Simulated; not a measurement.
## Si_O in MgO (Fm-3m), charge +1

One charge state (+1) of a substitutional impurity in MgO (Fm-3m), run in a cell of 54 host atoms with 1 O taken out and 1 Si put in.

Method: plane-wave PAW DFT, r2SCAN; relaxation and single points of a defect supercell at fixed charge in a uniform background.

## 1. The starting structure

The cell holds 54 atoms: 27 Mg, 26 O and 1 Si. Its edges and angles: a = 8.925 Å, b = 8.925 Å, c = 8.925 Å, α = 60.0°, β = 60.0°, γ = 60.0°. It derives from MgO (space group Fm-3m). Nearest the centre at fractional (0.500, 0.500, 0.500): Si28 at 0.00 Å, Mg51 at 2.10 Å, Mg47 at 2.10 Å, Mg35 at 2.10 Å, Mg45 at 2.10 Å, Mg29 at 2.10 Å, Mg33 at 2.10 Å, O30 at 2.98 Å. The cell carries charge +1.

Known beforehand: the electronic dielectric constant, 3.24, and the static one, 10.37, from a response run on this crystal (DFPT, PBEsol) at that run's own cell.

The cell's shortest repeat is 8.9 Å.

The total moment is held at 1 μB.

## 2. Relaxing the atoms, r2SCAN

Each atom starts 0.05 Å or so off its site in a random direction: a symmetric start keeps its symmetry, and would miss off-centre moves and Jahn–Teller distortions. Forces are taken at one point at (¼, ¼, ¼). The cell holds 1 electron fewer than the neutral one, with a uniform background that keeps it neutral on the whole. The electron count is odd, so at least one spin is unpaired; this run locks the moment at 1 μB.

The input, qp1_M1.relax/input.yaml:

```yaml
crystal:
  lattice:
    - [0.0, 6.31124291, 6.31124291]
    - [6.31124291, 0.0, 6.31124291]
    - [6.31124291, 6.31124291, 0.0]
  atoms:
    - { symbol: Mg, position: [0.0, 0.0, 0.0] }
    - { symbol: O, position: [0.16666667, 0.16666667, 0.16666667] }
    - { symbol: Mg, position: [0.0, 0.0, 0.33333333] }
    - { symbol: O, position: [0.16666667, 0.16666667, 0.5] }
    - { symbol: Mg, position: [0.0, 0.0, 0.66666667] }
    - { symbol: O, position: [0.16666667, 0.16666667, 0.83333333] }
    - { symbol: Mg, position: [0.0, 0.33333333, 0.0] }
    - { symbol: O, position: [0.16666667, 0.5, 0.16666667] }
    - { symbol: Mg, position: [0.0, 0.33333333, 0.33333333] }
    - { symbol: O, position: [0.16666667, 0.5, 0.5] }
    - { symbol: Mg, position: [0.0, 0.33333333, 0.66666667] }
    - { symbol: O, position: [0.16666667, 0.5, 0.83333333] }
    - { symbol: Mg, position: [0.0, 0.66666667, 0.0] }
    - { symbol: O, position: [0.16666667, 0.83333333, 0.16666667] }
    - { symbol: Mg, position: [0.0, 0.66666667, 0.33333333] }
    - { symbol: O, position: [0.16666667, 0.83333333, 0.5] }
    - { symbol: Mg, position: [0.0, 0.66666667, 0.66666667] }
    - { symbol: O, position: [0.16666667, 0.83333333, 0.83333333] }
    - { symbol: Mg, position: [0.33333333, 0.0, 0.0] }
    - { symbol: O, position: [0.5, 0.16666667, 0.16666667] }
    - { symbol: Mg, position: [0.33333333, 0.0, 0.33333333] }
    - { symbol: O, position: [0.5, 0.16666667, 0.5] }
    - { symbol: Mg, position: [0.33333333, 0.0, 0.66666667] }
    - { symbol: O, position: [0.5, 0.16666667, 0.83333333] }
    - { symbol: Mg, position: [0.33333333, 0.33333333, 0.0] }
    - { symbol: O, position: [0.5, 0.5, 0.16666667] }
    - { symbol: Mg, position: [0.33333333, 0.33333333, 0.33333333] }
    - { symbol: Si, position: [0.5, 0.5, 0.5] }
    - { symbol: Mg, position: [0.33333333, 0.33333333, 0.66666667] }
    - { symbol: O, position: [0.5, 0.5, 0.83333333] }
    - { symbol: Mg, position: [0.33333333, 0.66666667, 0.0] }
    - { symbol: O, position: [0.5, 0.83333333, 0.16666667] }
    - { symbol: Mg, position: [0.33333333, 0.66666667, 0.33333333] }
    - { symbol: O, position: [0.5, 0.83333333, 0.5] }
    - { symbol: Mg, position: [0.33333333, 0.66666667, 0.66666667] }
    - { symbol: O, position: [0.5, 0.83333333, 0.83333333] }
    - { symbol: Mg, position: [0.66666667, 0.0, 0.0] }
    - { symbol: O, position: [0.83333333, 0.16666667, 0.16666667] }
    - { symbol: Mg, position: [0.66666667, 0.0, 0.33333333] }
    - { symbol: O, position: [0.83333333, 0.16666667, 0.5] }
    - { symbol: Mg, position: [0.66666667, 0.0, 0.66666667] }
    - { symbol: O, position: [0.83333333, 0.16666667, 0.83333333] }
    - { symbol: Mg, position: [0.66666667, 0.33333333, 0.0] }
    - { symbol: O, position: [0.83333333, 0.5, 0.16666667] }
    - { symbol: Mg, position: [0.66666667, 0.33333333, 0.33333333] }
    - { symbol: O, position: [0.83333333, 0.5, 0.5] }
    - { symbol: Mg, position: [0.66666667, 0.33333333, 0.66666667] }
    - { symbol: O, position: [0.83333333, 0.5, 0.83333333] }
    - { symbol: Mg, position: [0.66666667, 0.66666667, 0.0] }
    - { symbol: O, position: [0.83333333, 0.83333333, 0.16666667] }
    - { symbol: Mg, position: [0.66666667, 0.66666667, 0.33333333] }
    - { symbol: O, position: [0.83333333, 0.83333333, 0.5] }
    - { symbol: Mg, position: [0.66666667, 0.66666667, 0.66666667] }
    - { symbol: O, position: [0.83333333, 0.83333333, 0.83333333] }
  host:
    repeats: [3, 3, 3]
    atoms:
      - { symbol: Mg, position: [0.0, 0.0, 0.0] }
      - { symbol: O, position: [0.5, 0.5, 0.5] }
total_charge: 1
basis:
  ecutwfc: 500
  xc_grid: 2
hamiltonian:
  xc: r2scan
  pseudopotentials: { kind: paw, paw: { folder: soft_1 } }
kpoints:
  mp_grid: { grid: [1, 1, 1], shift: [0.25, 0.25, 0.25] }
magnetization:
  spin_polarized: true
  initial_magnetization: 1
  spin_locking: { lock_magnetization: hard }
scf:
  occupations: { method: fixed }
  max_iter: 100
output:
  forces: true
  charged_corrections:
    epsilon: 3.24
    static_epsilon: 10.37
    defect_position: [0.5, 0.5, 0.5]
relax:
  f_tol: 0.02
  max_steps: 80
  random_displacement: { amplitude: 0.05, seed: 733 }
checkpoint:
  write: "../qp1_M1.relax.run"
  compress: false
  write_wavefunctions: true
  write_every: 100000
```

On the command line:

```
$ dft run input.yaml --threads 4 --pin off --max-ram 15073MiB --backend cpu --events-out ev --progress --plain --runs-dir out
```

Numbers of over 12 decimals in the logs are rounded to 6 here.

The program printed:

```text
[... repeated set-up lines and file paths are left out, and long positions are rounded to six places ...]
Warning: This run holds its total moment fixed (magnetization.spin_locking.lock_magnetization: hard) and mixes its density by anderson or broyden (scf.mixing.algorithm, typed or taken by auto). [...]
Engine: dft, aarch64-unknown-linux-gnu
Pseudopotentials: kind: paw
Pseudopotential: Mg, paw, valence charge 10, recommended cutoff 500 eV (meta_gga), soft_1/Mg.paw
Pseudopotential: O, paw, valence charge 6, recommended cutoff 500 eV (meta_gga), soft_1/O.paw
Pseudopotential: Si, paw, valence charge 4, recommended cutoff 500 eV (meta_gga), soft_1/Si.paw
Functional definition: r2SCAN
  parameter k0 = 0.174
  parameter k1 = 0.065
  parameter a1 = 4.9479
  exchange = r2scan_x(k0 = k0, k1 = k1, a1 = a1)
  correlation = r2scan_c
Crystal: 54 atoms, lattice volume = 502.776 Å³
Basis set: ecut = 500 eV, 12675 PW (Γ), exchange–correlation on 144×144×144 points (8 copies of the dense FFT grid, shifted against one another)
Bands: 269, of which v1, the nominal top of the filled ones, is band 215 counted from 1 (214 counted from 0)
Symmetry: 1 space group operations
k-points: 1
Non-local potential: Mg, projectors of the file, l = 0: 3, l = 1: 2, l = 2: 1
Non-local potential: O, projectors of the file, l = 0: 2, l = 1: 2, l = 2: 1
Non-local potential: Si, projectors of the file, l = 0: 2, l = 1: 2, l = 2: 1
PAW form: soft (Blöchl's): semilocal exchange-correlation on the pseudo side does not see the compensation charge
PAW frozen core: Mg, regenerated for the run's functional (the file was generated under x = pbe(κ = 0.804, μ = 0.219515), c = pbe(β = 0.066725))
PAW frozen core: O, regenerated for the run's functional (the file was generated under x = pbe(κ = 0.804, μ = 0.219515), c = pbe(β = 0.066725))
PAW frozen core: Si, regenerated for the run's functional (the file was generated under x = pbe(κ = 0.804, μ = 0.219515), c = pbe(β = 0.066725))
PAW one-centre angular grid: Mg, 302 points (default); XC on 224 Gauss nodes
PAW one-centre angular grid: O, 302 points (default); XC on 160 Gauss nodes
PAW one-centre angular grid: Si, 302 points (default); XC on 160 Gauss nodes
Initial density: superposition of atomic densities (chi_scale 0.1, normalization cell, long waves kept (reshape's long-wave potential 0.39 eV rms))
Starting moments: Σ|m| = 1 μB on 54 of 54 sites
Initial wavefunctions: pseudopotential atomic-orbital guess
Functional: x = r2scan, c = r2scan; τ floored in thin density (d = 2e-4 eV/Å³)
SCF iter   1: F=—  HF=-67510.420799 eV  |F-HF|=—  |Δ(HF+E_count)|=         —  Δρ=4.62e-2 (↑4.27e-2 ↓4.62e-2)  dr2=4.58e1  dr2_τ=3.45e-1  dr2_m=6.12e-2  M=1.000 μB ∫|m|=1.035 μB  β_m=1.20  ethr=3.10e-3  ⟨swp⟩=5.0  Hψ=1556  notcnv=0  defer=104
preconditioner: auto → Resta (q_TF=auto, 2.657 Å⁻¹)  ε∞=3.1  [insulator: Δε(μ)=0.030 eV  Ē_g=16.604 eV  n_scr=168 (ndim 8)  ℏωp=24.2 eV  f_vac=0.000  ε∞_Penn≈3.1]
spin=Collinear: Resta preconditioning applied to the charge; magnetization (m = ρ↑ − ρ↓) channel mixes plain (no charge-response kernel on spin).
SCF iter   2: F=—  HF=-67512.196670 eV  |F-HF|=—  |Δ(HF+E_count)|=    1.78e0  Δρ=3.02e-2 (↑3.02e-2 ↓3.02e-2)  dr2=1.21e1  dr2_τ=1.08e-1  dr2_m=1.17e-1  M=1.000 μB ∫|m|=1.229 μB  β_m=1.20  ethr=3.10e-3  ⟨swp⟩=4.0  Hψ=1013  notcnv=0  defer=105  κ⁻¹=1.0e0(r=1)
SCF iter   3: F=—  HF=-67514.431901 eV  |F-HF|=—  |Δ(HF+E_count)|=    2.24e0  Δρ=1.98e-2 (↑1.91e-2 ↓1.98e-2)  dr2=4.89e0  dr2_τ=5.51e-2  dr2_m=4.87e-2  M=1.000 μB ∫|m|=1.524 μB  β_m=1.20  ethr=2.83e-3  ⟨swp⟩=2.5  Hψ=659  notcnv=0  defer=105  κ⁻¹=1.0e-1(r=2)
SCF iter   4: F=—  HF=-67517.152233 eV  |F-HF|=—  |Δ(HF+E_count)|=    2.72e0  Δρ=9.87e-3 (↑9.87e-3 ↓9.51e-3)  dr2=1.46e0  dr2_τ=1.82e-2  dr2_m=1.88e-2  M=1.000 μB ∫|m|=2.181 μB  β_m=1.20  ethr=1.14e-3  ⟨swp⟩=3.5  Hψ=871  notcnv=0  defer=105  κ⁻¹=3.2e-2(r=3)
SCF iter   5: F=—  HF=-67517.549898 eV  |F-HF|=—  |Δ(HF+E_count)|=   3.98e-1  Δρ=6.28e-3 (↑6.26e-3 ↓6.28e-3)  dr2=6.00e-1  dr2_τ=8.52e-3  dr2_m=7.02e-4  M=1.000 μB ∫|m|=2.263 μB  β_m=1.20  ethr=3.41e-4  ⟨swp⟩=3.0  Hψ=742  notcnv=0  defer=105  κ⁻¹=1.1e-2(r=4)
SCF iter   6: F=—  HF=-67517.878778 eV  |F-HF|=—  |Δ(HF+E_count)|=   3.29e-1  Δρ=2.60e-3 (↑2.56e-3 ↓2.60e-3)  dr2=6.79e-2  dr2_τ=1.35e-3  dr2_m=3.04e-3  M=1.000 μB ∫|m|=2.300 μB  β_m=1.20  ethr=1.40e-4  ⟨swp⟩=3.0  Hψ=609  notcnv=0  defer=105  κ⁻¹=9.4e-4(r=5)
SCF iter   7: F=—  HF=-67517.920083 eV  |F-HF|=—  |Δ(HF+E_count)|=   4.13e-2  Δρ=1.16e-3 (↑1.16e-3 ↓1.08e-3)  dr2=1.19e-2  dr2_τ=2.25e-4  dr2_m=2.63e-4  M=1.000 μB ∫|m|=2.248 μB  β_m=1.20  ethr=1.58e-5  ⟨swp⟩=4.0  Hψ=807  notcnv=0  defer=105  κ⁻¹=3.3e-4(r=6)
SCF iter   8: F=—  HF=-67517.926235 eV  |F-HF|=—  |Δ(HF+E_count)|=   6.15e-3  Δρ=5.51e-4 (↑5.51e-4 ↓5.47e-4)  dr2=2.74e-3  dr2_τ=4.49e-5  dr2_m=9.80e-5  M=1.000 μB ∫|m|=2.247 μB  β_m=1.20  ethr=2.77e-6  ⟨swp⟩=2.0  Hψ=673  notcnv=0  defer=105  κ⁻¹=7.4e-5(r=7)
SCF iter   9: F=—  HF=-67517.929656 eV  |F-HF|=—  |Δ(HF+E_count)|=   3.42e-3  Δρ=2.27e-4 (↑2.27e-4 ↓2.27e-4)  dr2=4.75e-4  dr2_τ=9.26e-6  dr2_m=1.92e-5  M=1.000 μB ∫|m|=2.250 μB  β_m=1.20  ethr=6.38e-7  ⟨swp⟩=2.5  Hψ=778  notcnv=0  defer=105  κ⁻¹=1.0e-5(r=8)
SCF iter  10: F=—  HF=-67517.930699 eV  |F-HF|=—  |Δ(HF+E_count)|=   1.04e-3  Δρ=1.34e-4 (↑9.44e-5 ↓1.34e-4)  dr2=1.24e-4  dr2_τ=2.39e-6  dr2_m=1.61e-5  M=1.000 μB ∫|m|=2.247 μB  β_m=1.20  ethr=1.11e-7  ⟨swp⟩=3.0  Hψ=896  notcnv=0  defer=105  κ⁻¹=1.1e-5(r=8)
SCF iter  11: F=—  HF=-67517.931022 eV  |F-HF|=—  |Δ(HF+E_count)|=   3.22e-4  Δρ=7.82e-5 (↑5.77e-5 ↓7.82e-5)  dr2=2.82e-5  dr2_τ=5.78e-7  dr2_m=1.33e-5  M=1.000 μB ∫|m|=2.243 μB  β_m=1.20  ethr=2.89e-8  ⟨swp⟩=3.0  Hψ=1033  notcnv=0  defer=105  κ⁻¹=2.1e-6(r=8)
SCF iter  12: F=—  HF=-67517.931222 eV  |F-HF|=—  |Δ(HF+E_count)|=   2.00e-4  Δρ=6.23e-5 (↑6.23e-5 ↓4.94e-5)  dr2=1.46e-5  dr2_τ=2.68e-7  dr2_m=1.11e-5  M=1.000 μB ∫|m|=2.238 μB  β_m=1.20  ethr=2.33e-9  ⟨swp⟩=5.0  Hψ=1781  notcnv=0  κ⁻¹=6.3e-6(r=8)
SCF iter  13: F=—  HF=-67517.931360 eV  |F-HF|=—  |Δ(HF+E_count)|=   1.38e-4  Δρ=5.46e-5 (↑5.46e-5 ↓4.89e-5)  dr2=1.12e-5  dr2_τ=2.14e-7  dr2_m=9.82e-6  M=1.000 μB ∫|m|=2.235 μB  β_m=1.20  ethr=2.33e-9  ⟨swp⟩=5.0  Hψ=1779  notcnv=0  κ⁻¹=1.5e-6(r=8)
SCF iter  14: F=—  HF=-67517.931612 eV  |F-HF|=—  |Δ(HF+E_count)|=   2.52e-4  Δρ=4.86e-5 (↑4.86e-5 ↓4.35e-5)  dr2=8.67e-6  dr2_τ=1.77e-7  dr2_m=7.85e-6  M=1.000 μB ∫|m|=2.228 μB  β_m=1.20  ethr=2.33e-9  ⟨swp⟩=5.5  Hψ=1781  notcnv=0  κ⁻¹=1.1e-5(r=8)
[...]
SCF iter   3: F=—  HF=-67523.042368 eV  |F-HF|=—  |Δ(HF+E_count)|=   3.45e-5  Δρ=6.29e-5 (↑6.14e-5 ↓6.29e-5)  dr2=3.76e-5  dr2_τ=8.66e-7  dr2_m=1.46e-7  M=1.000 μB ∫|m|=2.263 μB  β_m=1.20  ethr=3.71e-8  ⟨swp⟩=2.0  Hψ=869  notcnv=0  defer=99  κ⁻¹=1.1e-1(r=2)
SCF iter   4: F=—  HF=-67523.042967 eV  |F-HF|=—  |Δ(HF+E_count)|=   5.99e-4  Δρ=1.82e-5 (↑1.70e-5 ↓1.82e-5)  dr2=3.56e-6  dr2_τ=5.64e-8  dr2_m=5.01e-8  M=1.000 μB ∫|m|=2.263 μB  β_m=1.20  ethr=8.75e-9  ⟨swp⟩=2.0  Hψ=869  notcnv=0  defer=98  κ⁻¹=6.0e-3(r=3)
SCF iter   5: F=—  HF=-67523.042970 eV  |F-HF|=—  |Δ(HF+E_count)|=   3.00e-6  Δρ=7.95e-6 (↑7.95e-6 ↓7.37e-6)  dr2=5.38e-7  dr2_τ=7.30e-9  dr2_m=3.42e-8  M=1.000 μB ∫|m|=2.263 μB  β_m=1.20  ethr=8.29e-10  ⟨swp⟩=3.0  Hψ=871  notcnv=0  defer=98  κ⁻¹=7.8e-4(r=4)
SCF iter   6: F=—  HF=-67523.042970 eV  |F-HF|=—  |Δ(HF+E_count)|=   5.14e-7  Δρ=5.94e-6 (↑4.68e-6 ↓5.94e-6)  dr2=2.68e-7  dr2_τ=3.47e-9  dr2_m=1.75e-8  M=1.000 μB ∫|m|=2.263 μB  β_m=1.20  ethr=1.25e-10  ⟨swp⟩=3.0  Hψ=775  notcnv=0  defer=98  κ⁻¹=1.4e-4(r=5)
SCF iter   7: F=—  HF=-67523.042971 eV  |F-HF|=—  |Δ(HF+E_count)|=   4.71e-7  Δρ=2.04e-6 (↑1.77e-6 ↓2.04e-6)  dr2=3.99e-8  dr2_τ=4.26e-10  dr2_m=6.96e-9  M=1.000 μB ∫|m|=2.264 μB  β_m=1.20  ethr=2.33e-11  ⟨swp⟩=2.0  Hψ=1903  notcnv=0  κ⁻¹=3.0e-5(r=6)
SCF iter   8: F=—  HF=-67523.042971 eV  |F-HF|=—  |Δ(HF+E_count)|=   1.10e-7  Δρ=1.34e-6 (↑1.34e-6 ↓1.32e-6)  dr2=1.87e-8  dr2_τ=1.24e-10  dr2_m=3.06e-9  M=1.000 μB ∫|m|=2.264 μB  β_m=1.20  ethr=9.30e-12  ⟨swp⟩=4.0  Hψ=1349  notcnv=0  κ⁻¹=6.6e-6(r=7)
SCF iter   9: F=-67523.042971 eV  HF=-67523.042971 eV  |F-HF|=8.82e-9  |Δ(HF+E_count)|=   6.64e-8  Δρ=8.61e-7 (↑8.45e-7 ↓8.61e-7)  dr2=7.86e-9  dr2_τ=5.69e-11  dr2_m=1.29e-9  M=1.000 μB ∫|m|=2.264 μB  ethr=4.37e-12  ⟨swp⟩=4.0  Hψ=1349  notcnv=0
SCF 7 converged in 9 iterations: F = -67523.042971 eV  dr2 = 7.86e-9
relax step   7: F+E_penalty+E_count = -67523.04297099 eV  Δ(F+E_penalty+E_count) = -5.861e-4 eV  max|allowed force component| = 1.073e-2 eV/Å  Δτ_max = 0.0047 Å  (9 SCF iters, accepted)
NSCF: frozen V_eff on 1 k-points
the band table was solved once a step of the walk had ended and its energy, with any forces and stress, was formed, with the checks that follow a solve (2256 applications of the Hamiltonian). They found nothing against the state; [...]
iter 1 solved again at ethr=1.84e-12 eV; its pass at ethr=3.10e-3 eV (dr2=7.88e-9 eV) is discarded
SCF iter   1: F=—  HF=-67523.042971 eV  |F-HF|=—  |Δ(HF+E_count)|=         —  Δρ=8.60e-7 (↑8.45e-7 ↓8.60e-7)  dr2=7.85e-9  dr2_τ=5.70e-11  dr2_m=1.29e-9  M=1.000 μB ∫|m|=2.264 μB  β_m=1.20  ethr=1.84e-12  ⟨swp⟩=2.0  Hψ=1639  notcnv=0
SCF iter   2: F=-67523.042971 eV  HF=-67523.042971 eV  |F-HF|=6.42e-9  |Δ(HF+E_count)|=   1.01e-8  Δρ=7.24e-7 (↑7.11e-7 ↓7.24e-7)  dr2=5.86e-9  dr2_τ=3.28e-11  dr2_m=9.55e-10  M=1.000 μB ∫|m|=2.264 μB  ethr=1.83e-12  ⟨swp⟩=3.0  Hψ=1136  notcnv=0
SCF 8 converged in 2 iterations: F = -67523.042971 eV  dr2 = 5.86e-9
NSCF: frozen V_eff on 1 k-points
the band table was solved once a step of the walk had ended and its energy, with any forces and stress, was formed, with the checks that follow a solve (1590 applications of the Hamiltonian). They found nothing against the state; [...]
SCF converged after 2 iterations
Stability not checked: this state was not tested for a lower state beside it, because the mixer in use, unlike msr1, does not test its closes by its own steps (another_mixer; see scf.mixing.algorithm and scf.lower_state_search)
Magnetization: 1.0000 μB (215.0000 up, 214.0000 down)
Absolute magnetization: 2.2617 μB (∫|ρ↑−ρ↓|, with the PAW one-centre terms)
Spin contamination: 1.0145 ħ² per cell (⟨S²⟩ above its minimum at these occupations)
Per-site moments (μB) at R_I (Å): [(9.209882043629701e-8, 0.844951), (-0.000477934, 0.864598), (0.000241948, 0.858048), [... 51 left out ...]
Free energy (F): -67523.042971 eV
Harris-Foulkes:  -67523.042971 eV  (|F-HF|=6.42e-9)
Internal energy: -67523.042971 eV  (E = F + TS)
E sigma→0 (E₀):  -67523.042971 eV
Fermi energy:    9.962960 (↑ 9.900338, ↓ 9.962960) eV
--- Per-component energies (eV) ---
  E_band       = -8331.960875
  E_kinetic    = 6479.540034
  E_local      = -46086.147649  (includes V_loc(G=0)·N_el)
  E_nonlocal   = 6634.477610
  E_hartree    = 15457.822646
  E_xc         = -2643.666709
  E_vxc        = -3781.776182  (∫ρ·V_xc dr)
  E_paw        = -13018.751229  (= ΣΔE_a)
  E_vpaw       = -2733.110454  (= ΣTr[D̂ρ^β])
  E_aug_tail   = 0.007076  (compensation charges beyond the density's cutoff)
  E_vtau       = 239.403393  (kinetic-family band-sum trace: ∫τ·v_τ [+ j·A + Jᵃ·Aᵃ] dr)
  E_ewald      = -34344.710230
  E_core_change = -1.614520  (= ΣΔE_core)
  E_smearing   = -0.000000  (= −TS)
  E_closure    = -0.000000  (closes the sum)
  E_deformation_potential = 18.641816  (in the stress; not in F)
  Σ components = -67523.042971   (vs F -67523.042971, Δ=0.00e0)
--- Forces (eV/Å), atoms counted from 1 ---
  atom   1  Mg     0.00237500     0.00025298     0.00089804
  atom   2  O      0.00020814     0.00137004     0.00066405
  [... 9 atoms left out ...]
  atom  12  O      0.00083128     0.00227788    -0.00210509
  [... 15 atoms left out ...]
  atom  28  Si     0.00021651    -0.00293818    -0.00287488
  atom  29  Mg     0.00199878    -0.00225604    -0.00090095
  atom  30  O      0.00084410     0.00309385    -0.00005505
  [... 1 atom left out ...]
  atom  32  O     -0.00004734     0.00075504    -0.00081397
  atom  33  Mg    -0.00409734    -0.00012921     0.00421960
  [... 1 atom left out ...]
  atom  35  Mg     0.00276350     0.00445542     0.00404185
  [... 9 atoms left out ...]
  atom  45  Mg    -0.00039663    -0.00223279     0.00207947
  [... 1 atom left out ...]
  atom  47  Mg     0.01155453    -0.00179033    -0.00274619
  [... 3 atoms left out ...]
  atom  51  Mg     0.00041478    -0.00149379     0.00117062
  [... 3 atoms left out ...]
  max |Σ_I F_I| component: 4.46e-2 eV/Å
--- Charged-cell corrections in eV (Makov–Payne, q = +1.000 e, ε = 10.370) ---
  F (periodic)     = -67523.042971  (uncorrected; the corrections below are reported, never added to it)
  E_corr1          = +0.252188  (monopole, q²α_M/2εL)
  F Makov-Payne    = -67522.790783  (F + E_corr1; no measured alignment; for a localised charge, not one spread in a band: unchecked)
  no potential alignment in this run, which stands beside a crystal: run the host's input off dft write-host-input, and read the two finished runs by dft place-levels (neither reads a slab, a wire or a sheet, whose cell leaves a vacuum)
--- Band table (eV) ---
  k-point 0 ↑: bands = ["-67.1066", "-67.1061", "-67.1058", "-67.1054", [... 261 left out ...] "21.4296", "21.4417", "21.4587", "21.6130"]
  k-point 0 ↓: bands = ["-67.0912", "-67.0907", "-67.0904", "-67.0901", [... 261 left out ...] "21.4453", "21.4578", "21.4664", "21.6249"]
--- Relaxed structure (7 steps of the walk, 6 accepted, 0 SCFs on fresh bases) ---
  F+E_penalty+E_count = -67523.04297099 eV   max|allowed force component| = 1.073e-2 eV/Å
  atoms:
    - { symbol: Mg, position: [-0.000810, 0.000838, 0.000535] }
    - { symbol: O, position: [0.165527, 0.167262, 0.166342] }
    [... 9 atoms left out ...]
    - { symbol: O, position: [0.163783, 0.501008, 0.835739] }
    [... 15 atoms left out ...]
    - { symbol: Si, position: [0.499244, 0.500874, 0.500539] }
    - { symbol: Mg, position: [0.312905, 0.314523, 0.684730] }
    - { symbol: O, position: [0.499370, 0.501094, 0.836819] }
    [... 1 atom left out ...]
    - { symbol: O, position: [0.499042, 0.836245, 0.165333] }
    - { symbol: Mg, position: [0.311944, 0.685843, 0.315384] }
    [... 1 atom left out ...]
    - { symbol: Mg, position: [0.314051, 0.687945, 0.685849] }
    [... 9 atoms left out ...]
    - { symbol: Mg, position: [0.684138, 0.313724, 0.315293] }
    [... 1 atom left out ...]
    - { symbol: Mg, position: [0.686481, 0.315719, 0.685694] }
    [... 3 atoms left out ...]
    - { symbol: Mg, position: [0.685518, 0.687189, 0.316346] }
    [... 3 atoms left out ...]
```

Run time: 4.7 min. Hardware: 4 threads of Arm Neoverse V1, shared host; peak memory 2.4 GiB; 19 min of CPU time.

Relaxation path:

```csv
step,energy less that of the first step (eV),largest force component (eV/Å)
1,0.0000,7.7927
2,-4.4055,2.0903
3,-5.0851,0.2765
4,-5.0773,0.2600
5,-5.1090,0.0693
6,-5.1098,0.0428
7,-5.1104,0.0107
```

Relaxation step 4 was tried and not accepted.

The atoms that moved most (Å, from the sites as typed, ahead of the random displacement, the mean shift of all atoms taken out):

```
atom      dx      dy      dz  length
Mg51   0.013   0.014   0.248   0.249
Mg29  -0.014  -0.013  -0.248   0.249
Mg47   0.000   0.247   0.014   0.247
Mg45  -0.247  -0.002  -0.014   0.247
Mg33  -0.001  -0.246  -0.014   0.247
Mg35   0.246   0.001   0.012   0.247
 O50   0.001   0.001   0.055   0.055
  O6  -0.001  -0.001  -0.055   0.055
```

The largest force component ends at 0.0107 eV/Å, within the tolerance of 0.02 eV/Å. The energy fell by 5.11 eV, counted from the randomly displaced start.

Neighbours of Si28 at the end:

| atom | distance (Å) |
| --- | --- |
| Mg35 | 2.350 |
| Mg47 | 2.350 |
| Mg45 | 2.350 |
| Mg33 | 2.351 |
| Mg51 | 2.352 |
| Mg29 | 2.352 |
| O44 | 2.992 |
| O32 | 2.993 |
| O24 | 2.993 |
| O12 | 2.993 |
| O30 | 3.003 |
| O26 | 3.004 |
| O40 | 3.005 |
| O16 | 3.006 |
| O46 | 3.009 |
| O34 | 3.009 |

(Continued in part 2 of 2.)

[Logs are printed without paths, hosts, clocks, repeated set-up lines and the standing remarks that a program may print on its own settings, such as how far it seeks lower states.]

[Hosts, paths, dates, database ids (printed as entryN), source tags and the programs' standing remarks are cut or masked in the printed files.]

[A defect's name tells the site on which it was built; relaxed atoms can leave that site.]

[For some hosts the program warned that the k-mesh of the response run may be too coarse for force constants and the static dielectric constant; such warnings are not shown here.]
